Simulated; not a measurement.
## N_i (9-fold void) (−1) in a 120-atom cell of Be3N2 (P6_3/mmc)

How does the lattice of Be3N2 (P6_3/mmc) respond to N_i (9-fold void) at charge −1, and which states lie at the filling edge? The model is a cell of 120 host atoms with 1 N put in.

Main program and level: unnamed code; plane-wave PAW DFT, PBEsol; relaxation and single points of a defect supercell at fixed charge in a uniform background.

### 1. The starting structure

The cell holds 121 atoms: 72 Be and 49 N. Cell: a = 9.829 Å, b = 9.829 Å, c = 9.710 Å, α = 90.0°, β = 90.0°, γ = 120.0°. It derives from Be3N2 (space group P6_3/mmc). Nearest the centre at fractional (0.500, 0.833, 0.836): N121 at 0.00 Å, N118 at 1.84 Å, Be107 at 1.84 Å, Be48 at 1.84 Å, N60 at 1.84 Å, N89 at 1.84 Å, Be76 at 1.84 Å, Be97 at 1.84 Å. The cell carries charge −1.

Known beforehand: the electronic dielectric constant, (4.54, 4.54, 5.47), and the static one, (11.71, 11.71, 32.82), from a response run on this crystal (DFPT, PBEsol) at that run's own cell.

The cell's shortest repeat is 9.7 Å.

### 2. Relaxation, PBEsol

Each atom starts 0.05 Å or so off its site in a random direction: a symmetric start keeps its symmetry, and would miss off-centre moves and Jahn–Teller distortions. Forces are taken at one point at (¼, ¼, ¼). The cell holds 1 electron more than the neutral one, with a uniform background that keeps it neutral on the whole.

A first try with fixed occupations did not converge (100 cycles in all, 47 s). This run has a Fermi–Dirac width of 0.01 eV.

Contents of qm1.relax_smeared/input.yaml:

```yaml
crystal:
  lattice:
    - [8.51188336, 4.91433815, 0.0]
    - [-8.51188336, 4.91433815, 0.0]
    - [0.0, 0.0, 9.71005664]
  atoms:
    - { symbol: Be, position: [0.0, 0.33333333, 0.07824696] }
    - { symbol: Be, position: [0.16666667, 0.16666667, 0.07824696] }
    - { symbol: Be, position: [0.33333333, 0.0, 0.07824696] }
    - { symbol: Be, position: [0.0, 0.16666667, 0.57824696] }
    - { symbol: Be, position: [0.16666667, 0.0, 0.57824696] }
    - { symbol: Be, position: [0.33333333, 0.33333333, 0.57824696] }
    - { symbol: Be, position: [0.0, 0.16666667, 0.92175304] }
    - { symbol: Be, position: [0.16666667, 0.0, 0.92175304] }
    - { symbol: Be, position: [0.33333333, 0.33333333, 0.92175304] }
    - { symbol: Be, position: [0.0, 0.33333333, 0.42175304] }
    - { symbol: Be, position: [0.16666667, 0.16666667, 0.42175304] }
    - { symbol: Be, position: [0.33333333, 0.0, 0.42175304] }
    - { symbol: Be, position: [0.0, 0.0, 0.25] }
    - { symbol: Be, position: [0.16666667, 0.33333333, 0.25] }
    - { symbol: Be, position: [0.33333333, 0.16666667, 0.25] }
    - { symbol: Be, position: [0.0, 0.0, 0.75] }
    - { symbol: Be, position: [0.16666667, 0.33333333, 0.75] }
    - { symbol: Be, position: [0.33333333, 0.16666667, 0.75] }
    - { symbol: "N", position: [0.0, 0.0, 0.0] }
    - { symbol: "N", position: [0.16666667, 0.33333333, 0.0] }
    - { symbol: "N", position: [0.33333333, 0.16666667, 0.0] }
    - { symbol: "N", position: [0.0, 0.0, 0.5] }
    - { symbol: "N", position: [0.16666667, 0.33333333, 0.5] }
    - { symbol: "N", position: [0.33333333, 0.16666667, 0.5] }
    - { symbol: "N", position: [0.0, 0.33333333, 0.25] }
    - { symbol: "N", position: [0.16666667, 0.16666667, 0.25] }
    - { symbol: "N", position: [0.33333333, 0.0, 0.25] }
    - { symbol: "N", position: [0.0, 0.16666667, 0.75] }
    - { symbol: "N", position: [0.16666667, 0.0, 0.75] }
    - { symbol: "N", position: [0.33333333, 0.33333333, 0.75] }
    - { symbol: Be, position: [0.0, 0.83333333, 0.07824696] }
    - { symbol: Be, position: [0.16666667, 0.66666667, 0.07824696] }
    - { symbol: Be, position: [0.33333333, 0.5, 0.07824696] }
    - { symbol: Be, position: [0.0, 0.66666667, 0.57824696] }
    - { symbol: Be, position: [0.16666667, 0.5, 0.57824696] }
    - { symbol: Be, position: [0.33333333, 0.83333333, 0.57824696] }
    - { symbol: Be, position: [0.0, 0.66666667, 0.92175304] }
    - { symbol: Be, position: [0.16666667, 0.5, 0.92175304] }
    - { symbol: Be, position: [0.33333333, 0.83333333, 0.92175304] }
    - { symbol: Be, position: [0.0, 0.83333333, 0.42175304] }
    - { symbol: Be, position: [0.16666667, 0.66666667, 0.42175304] }
    - { symbol: Be, position: [0.33333333, 0.5, 0.42175304] }
    - { symbol: Be, position: [0.0, 0.5, 0.25] }
    - { symbol: Be, position: [0.16666667, 0.83333333, 0.25] }
    - { symbol: Be, position: [0.33333333, 0.66666667, 0.25] }
    - { symbol: Be, position: [0.0, 0.5, 0.75] }
    - { symbol: Be, position: [0.16666667, 0.83333333, 0.75] }
    - { symbol: Be, position: [0.33333333, 0.66666667, 0.75] }
    - { symbol: "N", position: [0.0, 0.5, 0.0] }
    - { symbol: "N", position: [0.16666667, 0.83333333, 0.0] }
    - { symbol: "N", position: [0.33333333, 0.66666667, 0.0] }
    - { symbol: "N", position: [0.0, 0.5, 0.5] }
    - { symbol: "N", position: [0.16666667, 0.83333333, 0.5] }
    - { symbol: "N", position: [0.33333333, 0.66666667, 0.5] }
    - { symbol: "N", position: [0.0, 0.83333333, 0.25] }
    - { symbol: "N", position: [0.16666667, 0.66666667, 0.25] }
    - { symbol: "N", position: [0.33333333, 0.5, 0.25] }
    - { symbol: "N", position: [0.0, 0.66666667, 0.75] }
    - { symbol: "N", position: [0.16666667, 0.5, 0.75] }
    - { symbol: "N", position: [0.33333333, 0.83333333, 0.75] }
    - { symbol: Be, position: [0.5, 0.33333333, 0.07824696] }
    - { symbol: Be, position: [0.66666667, 0.16666667, 0.07824696] }
    - { symbol: Be, position: [0.83333333, 0.0, 0.07824696] }
    - { symbol: Be, position: [0.5, 0.16666667, 0.57824696] }
    - { symbol: Be, position: [0.66666667, 0.0, 0.57824696] }
    - { symbol: Be, position: [0.83333333, 0.33333333, 0.57824696] }
    - { symbol: Be, position: [0.5, 0.16666667, 0.92175304] }
    - { symbol: Be, position: [0.66666667, 0.0, 0.92175304] }
    - { symbol: Be, position: [0.83333333, 0.33333333, 0.92175304] }
    - { symbol: Be, position: [0.5, 0.33333333, 0.42175304] }
    - { symbol: Be, position: [0.66666667, 0.16666667, 0.42175304] }
    - { symbol: Be, position: [0.83333333, 0.0, 0.42175304] }
    - { symbol: Be, position: [0.5, 0.0, 0.25] }
    - { symbol: Be, position: [0.66666667, 0.33333333, 0.25] }
    - { symbol: Be, position: [0.83333333, 0.16666667, 0.25] }
    - { symbol: Be, position: [0.5, 0.0, 0.75] }
    - { symbol: Be, position: [0.66666667, 0.33333333, 0.75] }
    - { symbol: Be, position: [0.83333333, 0.16666667, 0.75] }
    - { symbol: "N", position: [0.5, 0.0, 0.0] }
    - { symbol: "N", position: [0.66666667, 0.33333333, 0.0] }
    - { symbol: "N", position: [0.83333333, 0.16666667, 0.0] }
    - { symbol: "N", position: [0.5, 0.0, 0.5] }
    - { symbol: "N", position: [0.66666667, 0.33333333, 0.5] }
    - { symbol: "N", position: [0.83333333, 0.16666667, 0.5] }
    - { symbol: "N", position: [0.5, 0.33333333, 0.25] }
    - { symbol: "N", position: [0.66666667, 0.16666667, 0.25] }
    - { symbol: "N", position: [0.83333333, 0.0, 0.25] }
    - { symbol: "N", position: [0.5, 0.16666667, 0.75] }
    - { symbol: "N", position: [0.66666667, 0.0, 0.75] }
    - { symbol: "N", position: [0.83333333, 0.33333333, 0.75] }
    - { symbol: Be, position: [0.5, 0.83333333, 0.07824696] }
    - { symbol: Be, position: [0.66666667, 0.66666667, 0.07824696] }
    - { symbol: Be, position: [0.83333333, 0.5, 0.07824696] }
    - { symbol: Be, position: [0.5, 0.66666667, 0.57824696] }
    - { symbol: Be, position: [0.66666667, 0.5, 0.57824696] }
    - { symbol: Be, position: [0.83333333, 0.83333333, 0.57824696] }
    - { symbol: Be, position: [0.5, 0.66666667, 0.92175304] }
    - { symbol: Be, position: [0.66666667, 0.5, 0.92175304] }
    - { symbol: Be, position: [0.83333333, 0.83333333, 0.92175304] }
    - { symbol: Be, position: [0.5, 0.83333333, 0.42175304] }
    - { symbol: Be, position: [0.66666667, 0.66666667, 0.42175304] }
    - { symbol: Be, position: [0.83333333, 0.5, 0.42175304] }
    - { symbol: Be, position: [0.5, 0.5, 0.25] }
    - { symbol: Be, position: [0.66666667, 0.83333333, 0.25] }
    - { symbol: Be, position: [0.83333333, 0.66666667, 0.25] }
    - { symbol: Be, position: [0.5, 0.5, 0.75] }
    - { symbol: Be, position: [0.66666667, 0.83333333, 0.75] }
    - { symbol: Be, position: [0.83333333, 0.66666667, 0.75] }
    - { symbol: "N", position: [0.5, 0.5, 0.0] }
    - { symbol: "N", position: [0.66666667, 0.83333333, 0.0] }
    - { symbol: "N", position: [0.83333333, 0.66666667, 0.0] }
    - { symbol: "N", position: [0.5, 0.5, 0.5] }
    - { symbol: "N", position: [0.66666667, 0.83333333, 0.5] }
    - { symbol: "N", position: [0.83333333, 0.66666667, 0.5] }
    - { symbol: "N", position: [0.5, 0.83333333, 0.25] }
    - { symbol: "N", position: [0.66666667, 0.66666667, 0.25] }
    - { symbol: "N", position: [0.83333333, 0.5, 0.25] }
    - { symbol: "N", position: [0.5, 0.66666667, 0.75] }
    - { symbol: "N", position: [0.66666667, 0.5, 0.75] }
    - { symbol: "N", position: [0.83333333, 0.83333333, 0.75] }
    - { symbol: "N", position: [0.5, 0.833333, 0.835757] }
  host:
    repeats: [2, 2, 1]
    atoms:
      - { symbol: Be, position: [0.0, 0.66666667, 0.07824696] }
      - { symbol: Be, position: [0.33333333, 0.33333333, 0.07824696] }
      # ... 28 more atoms of the perfect host
total_charge: -1
basis:
  ecutwfc: 420
  xc_grid: 2
hamiltonian:
  xc: pbesol
kpoints:
  mp_grid: { grid: [1, 1, 1], shift: [0.25, 0.25, 0.25] }
scf:
  occupations: { method: fermi_dirac, width: 0.01 }
  max_iter: 100
output:
  forces: true
  charged_corrections:
    epsilon: [4.54, 4.54, 5.47]
    static_epsilon: [11.71, 11.71, 32.82]
    defect_position: [0.5, 0.833333, 0.835757]
relax:
  f_tol: 0.02
  max_steps: 80
  random_displacement: { amplitude: 0.05, seed: 1651 }
checkpoint:
  write: "../qm1.relax_smeared.run"
  compress: false
  write_wavefunctions: true
  write_every: 100000
```

On the command line:

```bash
dft run input.yaml --threads 4 --pin off --max-ram 7536MiB --backend cpu --events-out ev --progress --plain --runs-dir out
```

Numbers of over 12 decimals in the logs are rounded to 6 here.

What it wrote:

```text
[... repeated set-up lines and file paths are left out, and long positions are rounded to six places ...]
Engine: dft, x86_64-unknown-linux-gnu
Pseudopotentials: kind: paw
Pseudopotential: Be, paw, valence charge 2, recommended cutoff 420 eV (normal), Be.paw
Pseudopotential: N, paw, valence charge 5, recommended cutoff 420 eV (normal), N.paw
Functional definition: PBEsol
  exchange = pbesol_x
  correlation = pbesol_c
Crystal: 121 atoms, lattice volume = 812.349 Å³
Basis set: ecut = 420 eV, 15933 PW (Γ), exchange–correlation on 144×144×144 points (8 copies of the dense FFT grid, shifted against one another)
Bands: 316, of which v1, the nominal top of the filled ones, is band 195 counted from 1 (194 counted from 0)
Symmetry: 1 space group operations
k-points: 1
Non-local potential: Be, projectors of the file, l = 0: 2, l = 1: 2, l = 2: 1
Non-local potential: N, projectors of the file, l = 0: 2, l = 1: 2, l = 2: 1
PAW form: soft (Blöchl's): semilocal exchange-correlation on the pseudo side does not see the compensation charge
PAW frozen core: Be, regenerated for the run's functional, and the local potential with it (the file was generated under x = pbe(κ = 0.804, μ = 0.219515), c = pbe(β = 0.066725))
PAW frozen core: N, regenerated for the run's functional, and the local potential with it (the file was generated under x = pbe(κ = 0.804, μ = 0.219515), c = pbe(β = 0.066725))
PAW one-centre angular grid: Be, 110 points (default); XC on 64 Gauss nodes
PAW one-centre angular grid: N, 110 points (default); XC on 64 Gauss nodes
Initial density: superposition of atomic densities (neutral atoms scaled as one to the charged cell's electrons: chi_scale 0, normalization atom), corrected by the library's trained network
Initial wavefunctions: pseudopotential atomic-orbital guess
Functional: x = pbesol(κ = 0.804, μ = 0.123457), c = pbesol(β = 0.046)
SCF iter   1: F=—  HF=-25161.328551 eV  |F-HF|=—  |Δ(HF+E_count)|=         —  Δρ=2.44e-2  dr2=6.89e0  ethr=1.77e-3  ⟨swp⟩=6.0  Hψ=1631  notcnv=0  defer=104
preconditioner: auto → Resta (q_TF=auto, 2.414 Å⁻¹)  ε∞=4.0  [insulator: Δε(μ)=0.184 eV  Ē_g=14.857 eV  σ=0.010 eV  W_gap=1.00  n_scr=198 (ndim 8)  ℏωp=25.7 eV  f_vac=0.000  D(μ)=0.04/eV (n_scr^D=0)  ε∞_Penn≈4.0]
SCF iter   2: F=—  HF=-25160.366640 eV  |F-HF|=—  |Δ(HF+E_count)|=   9.62e-1  Δρ=2.48e-2  dr2=4.21e0  ethr=1.77e-3  ⟨swp⟩=2.0  Hψ=376  notcnv=0  defer=109
SCF iter   3: F=—  HF=-25160.267598 eV  |F-HF|=—  |Δ(HF+E_count)|=   9.90e-2  Δρ=1.67e-2  dr2=2.16e0  ethr=1.08e-3  ⟨swp⟩=2.0  Hψ=366  notcnv=0  defer=111
SCF iter   4: F=—  HF=-25160.031073 eV  |F-HF|=—  |Δ(HF+E_count)|=   2.37e-1  Δρ=1.20e-2  dr2=8.84e-1  ethr=5.55e-4  ⟨swp⟩=2.0  Hψ=219  notcnv=0  defer=111
SCF iter   5: F=—  HF=-25159.995239 eV  |F-HF|=—  |Δ(HF+E_count)|=   3.58e-2  Δρ=1.69e-2  dr2=1.59e0  ethr=2.27e-4  ⟨swp⟩=1.0  Hψ=364  notcnv=0  defer=111
SCF iter   6: F=—  HF=-25159.956236 eV  |F-HF|=—  |Δ(HF+E_count)|=   3.90e-2  Δρ=6.87e-3  dr2=1.58e-1  ethr=2.27e-4  ⟨swp⟩=1.0  Hψ=202  notcnv=0  defer=111
SCF iter   7: F=—  HF=-25159.963055 eV  |F-HF|=—  |Δ(HF+E_count)|=   6.82e-3  Δρ=8.12e-3  dr2=4.01e-1  ethr=4.04e-5  ⟨swp⟩=1.0  Hψ=202  notcnv=0  defer=114  recentre
SCF iter   8: F=—  HF=-25159.950377 eV  |F-HF|=—  |Δ(HF+E_count)|=   1.27e-2  Δρ=3.47e-3  dr2=4.38e-2  ethr=4.04e-5  ⟨swp⟩=1.0  Hψ=202  notcnv=0  defer=114
SCF iter   9: F=—  HF=-25159.948604 eV  |F-HF|=—  |Δ(HF+E_count)|=   1.77e-3  Δρ=6.67e-4  dr2=2.66e-3  ethr=1.12e-5  ⟨swp⟩=1.0  Hψ=202  notcnv=0  defer=114
SCF iter  10: F=—  HF=-25159.948958 eV  |F-HF|=—  |Δ(HF+E_count)|=   3.54e-4  Δρ=1.48e-3  dr2=1.25e-2  ethr=6.83e-7  ⟨swp⟩=2.0  Hψ=207  notcnv=0  defer=114
SCF iter  11: F=—  HF=-25159.948640 eV  |F-HF|=—  |Δ(HF+E_count)|=   3.18e-4  Δρ=3.38e-4  dr2=6.34e-4  ethr=6.83e-7  ⟨swp⟩=2.0  Hψ=204  notcnv=0  defer=114
SCF iter  12: F=—  HF=-25159.948639 eV  |F-HF|=—  |Δ(HF+E_count)|=   5.64e-7  Δρ=4.27e-4  dr2=1.06e-3  ethr=1.63e-7  ⟨swp⟩=2.0  Hψ=203  notcnv=0  defer=114
SCF iter  13: F=—  HF=-25159.948620 eV  |F-HF|=—  |Δ(HF+E_count)|=   1.88e-5  Δρ=2.23e-4  dr2=2.84e-4  ethr=1.63e-7  ⟨swp⟩=1.0  Hψ=202  notcnv=0  defer=114
SCF iter  14: F=—  HF=-25159.948615 eV  |F-HF|=—  |Δ(HF+E_count)|=   5.02e-6  Δρ=1.23e-4  dr2=8.39e-5  ethr=7.28e-8  ⟨swp⟩=1.0  Hψ=202  notcnv=0  defer=114
SCF iter  15: F=—  HF=-25159.948613 eV  |F-HF|=—  |Δ(HF+E_count)|=   1.73e-6  Δρ=6.18e-5  dr2=2.14e-5  ethr=2.15e-8  ⟨swp⟩=1.0  Hψ=202  notcnv=0  defer=114
SCF iter  16: F=-25159.948612 eV  HF=-25159.948613 eV  |F-HF|=9.44e-7  |Δ(HF+E_count)|=   5.72e-7  Δρ=1.38e-5  dr2=1.19e-6  ethr=2.56e-9  ⟨swp⟩=3.0  Hψ=517  notcnv=0
SCF 1 converged in 16 iterations: F = -25159.948612 eV  dr2 = 1.19e-6
  greatest PAW one-centre occupation: 0.857 electrons in one spin orbital (limit 2), on the N atom at site 120 (counted from 0), in its partial waves of l = 0
relax step   1: F+E_penalty+E_count = -25159.94861186 eV  Δ(F+E_penalty+E_count) = +0.000e0 eV  max|allowed force component| = 5.206e0 eV/Å  Δτ_max = 0.0000 Å  (16 SCF iters, dr2 threshold 1.00e-5 eV, accepted)
[...]
relax step   5: F+E_penalty+E_count = -25168.38466273 eV  Δ(F+E_penalty+E_count) = -7.534e-1 eV  max|allowed force component| = 1.494e0 eV/Å  Δτ_max = 0.1412 Å  (6 SCF iters, dr2 threshold 1.00e-4 eV, accepted)
relax step   6: F+E_penalty+E_count = -25169.29196824 eV  Δ(F+E_penalty+E_count) = -9.073e-1 eV  max|allowed force component| = 1.669e0 eV/Å  Δτ_max = 0.1952 Å  (6 SCF iters, dr2 threshold 1.00e-4 eV, accepted)
relax step   7: F+E_penalty+E_count = -25170.02053006 eV  Δ(F+E_penalty+E_count) = -7.286e-1 eV  max|allowed force component| = 7.132e-1 eV/Å  Δτ_max = 0.2000 Å  (6 SCF iters, dr2 threshold 1.00e-4 eV, accepted)
relax step   8: F+E_penalty+E_count = -25170.18563858 eV  Δ(F+E_penalty+E_count) = -1.651e-1 eV  max|allowed force component| = 2.119e-1 eV/Å  Δτ_max = 0.1369 Å  (6 SCF iters, dr2 threshold 9.28e-5 eV, accepted)
relax step   9: F+E_penalty+E_count = -25170.20397534 eV  Δ(F+E_penalty+E_count) = -1.834e-2 eV  max|allowed force component| = 3.680e-1 eV/Å  Δτ_max = 0.2000 Å  (6 SCF iters, dr2 threshold 3.97e-6 eV, accepted)
relax step  10: F+E_penalty+E_count = -25170.33065729 eV  Δ(F+E_penalty+E_count) = -1.267e-1 eV  max|allowed force component| = 2.135e-1 eV/Å  Δτ_max = 0.1582 Å  (6 SCF iters, dr2 threshold 1.20e-5 eV, accepted)
relax step  11: F+E_penalty+E_count = -25170.30906483 eV  Δ(F+E_penalty+E_count) = +2.159e-2 eV  max|allowed force component| = 3.645e-1 eV/Å  Δτ_max = 0.0909 Å  (6 SCF iters, dr2 threshold 1.53e-5 eV, rejected (line search))
relax step  12: F+E_penalty+E_count = -25170.34821117 eV  Δ(F+E_penalty+E_count) = -1.755e-2 eV  max|allowed force component| = 5.204e-2 eV/Å  Δτ_max = 0.0455 Å  (6 SCF iters, accepted)
[...]
relax step  13: F+E_penalty+E_count = -25170.34901923 eV  Δ(F+E_penalty+E_count) = -8.081e-4 eV  max|allowed force component| = 1.352e-2 eV/Å  Δτ_max = 0.0156 Å  (6 SCF iters, accepted)
NSCF: frozen V_eff on 1 k-points
the band table was solved once a step of the walk had ended and its energy, with any forces and stress, was formed, with the checks that follow a solve (1452 applications of the Hamiltonian). They found nothing against the state; [...]
SCF converged after 6 iterations
Free energy (F): -25170.349019 eV
Harris-Foulkes:  -25170.349019 eV  (|F-HF|=3.10e-9)
Internal energy: -25170.349019 eV  (E = F + TS)
E sigma→0 (E₀):  -25170.349019 eV
Fermi energy:    10.487740 eV
--- Per-component energies (eV) ---
  E_band       = 709.269398
  E_kinetic    = 8151.035881
  E_local      = -10017.121972  (includes V_loc(G=0)·N_el)
  E_nonlocal   = 2573.934561
  E_hartree    = 3200.442407
  E_xc         = -4414.067738
  E_vxc        = -5334.102048  (∫ρ·V_xc dr)
  E_paw        = -10147.524572  (= ΣΔE_a)
  E_vpaw       = -1065.365769  (= ΣTr[D̂ρ^β])
  E_aug_tail   = 0.004743  (compensation charges beyond the density's cutoff)
  E_ewald      = -14519.115427
  E_core_change = 2.063098  (= ΣΔE_core)
  E_smearing   = -0.000000  (= −TS)
  E_closure    = 0.000000  (closes the sum)
  E_deformation_potential = -18.821189  (in the stress; not in F)
  Σ components = -25170.349019   (vs F -25170.349019, Δ=0.00e0)
--- Forces (eV/Å), atoms counted from 1 ---
  atom   1  Be     0.00003952    -0.00076246    -0.00385146
  atom   2  Be    -0.00098741     0.00085449    -0.00230274
  [... 36 atoms left out ...]
  atom  39  Be    -0.00155446    -0.00383366    -0.00042541
  [... 8 atoms left out ...]
  atom  48  Be     0.00190994     0.00074973    -0.00065391
  [... 11 atoms left out ...]
  atom  60  N     -0.00013396    -0.00341738    -0.00133042
  [... 7 atoms left out ...]
  atom  68  Be     0.00127177     0.00046812     0.00880337
  [... 7 atoms left out ...]
  atom  76  Be    -0.00808004     0.00001592     0.00081209
  [... 12 atoms left out ...]
  atom  89  N      0.00318427    -0.00241592     0.00308654
  [... 7 atoms left out ...]
  atom  97  Be    -0.00114098    -0.00135943     0.00226455
  [... 9 atoms left out ...]
  atom 107  Be     0.00141104     0.00438106    -0.00791221
  [... 10 atoms left out ...]
  atom 118  N     -0.00198060     0.00334361     0.00259166
  [... 2 atoms left out ...]
  atom 121  N      0.00259437     0.00439343    -0.01352463
  max |Σ_I F_I| component: 4.05e-6 eV/Å
--- Charged-cell corrections in eV (Makov–Payne, q = -1.000 e, ε = [11.710, 11.710, 32.820]) ---
  F (periodic)     = -25170.349019  (uncorrected; the corrections below are reported, never added to it)
  E_corr1          = +0.124288  (monopole, q²α_M/2ε̄L, of the cell on which ε is isotropic)
  F Makov-Payne    = -25170.224731  (F + E_corr1; no measured alignment; for a localised charge, not one spread in a band: unchecked)
  no potential alignment in this run, which stands beside a crystal: run the host's input off dft write-host-input, and read the two finished runs by dft place-levels (neither reads a slab, a wire or a sheet, whose cell leaves a vacuum)
--- Band table (eV) ---
  k-point 0: bands = ["-10.2698", "-8.1314", "-7.8863", "-7.8516", [... 308 left out ...] "19.6748", "19.7173", "19.7406", "19.7651"]
--- Relaxed structure (13 steps of the walk, 12 accepted, 0 SCFs on fresh bases) ---
  F+E_penalty+E_count = -25170.34901923 eV   max|allowed force component| = 1.352e-2 eV/Å
  atoms:
    - { symbol: Be, position: [0.003028, 0.337009, 0.078519] }
    - { symbol: Be, position: [0.163639, 0.165134, 0.077117] }
    [... 36 atoms left out ...]
    - { symbol: Be, position: [0.419688, 0.865916, 0.892959] }
    [... 8 atoms left out ...]
    - { symbol: Be, position: [0.329969, 0.663363, 0.738990] }
    [... 11 atoms left out ...]
    - { symbol: N, position: [0.334171, 0.834542, 0.740597] }
    [... 7 atoms left out ...]
    - { symbol: Be, position: [0.672566, 0.003432, 0.979610] }
    [... 7 atoms left out ...]
    - { symbol: Be, position: [0.493184, 0.004494, 0.697343] }
    [... 12 atoms left out ...]
    - { symbol: N, position: [0.658355, 0.005175, 0.718510] }
    [... 7 atoms left out ...]
    - { symbol: Be, position: [0.521937, 0.721103, 0.897935] }
    [... 9 atoms left out ...]
    - { symbol: Be, position: [0.662823, 0.828407, 0.731624] }
    [... 10 atoms left out ...]
    - { symbol: N, position: [0.493809, 0.656244, 0.736593] }
    [... 2 atoms left out ...]
    - { symbol: N, position: [0.613615, 0.918157, 0.843491] }
```

Wall time 1.8 min (4 threads of Intel Xeon Platinum 8488C (Sapphire Rapids), shared host); peak memory 1.8 GiB; 6.6 min of CPU time.

(Part 1 of 2 ends here.)

[Logs are printed without paths, hosts, clocks, repeated set-up lines and the standing remarks that a program may print on its own settings, such as how far it seeks lower states.]

[Hosts, paths, dates, database ids (printed as entryN), source tags and the programs' standing remarks are cut or masked in the printed files.]

[A defect's name tells the site on which it was built; relaxed atoms can leave that site.]

[For some hosts the program warned that the k-mesh of the response run may be too coarse for force constants and the static dielectric constant; such warnings are not shown here.]
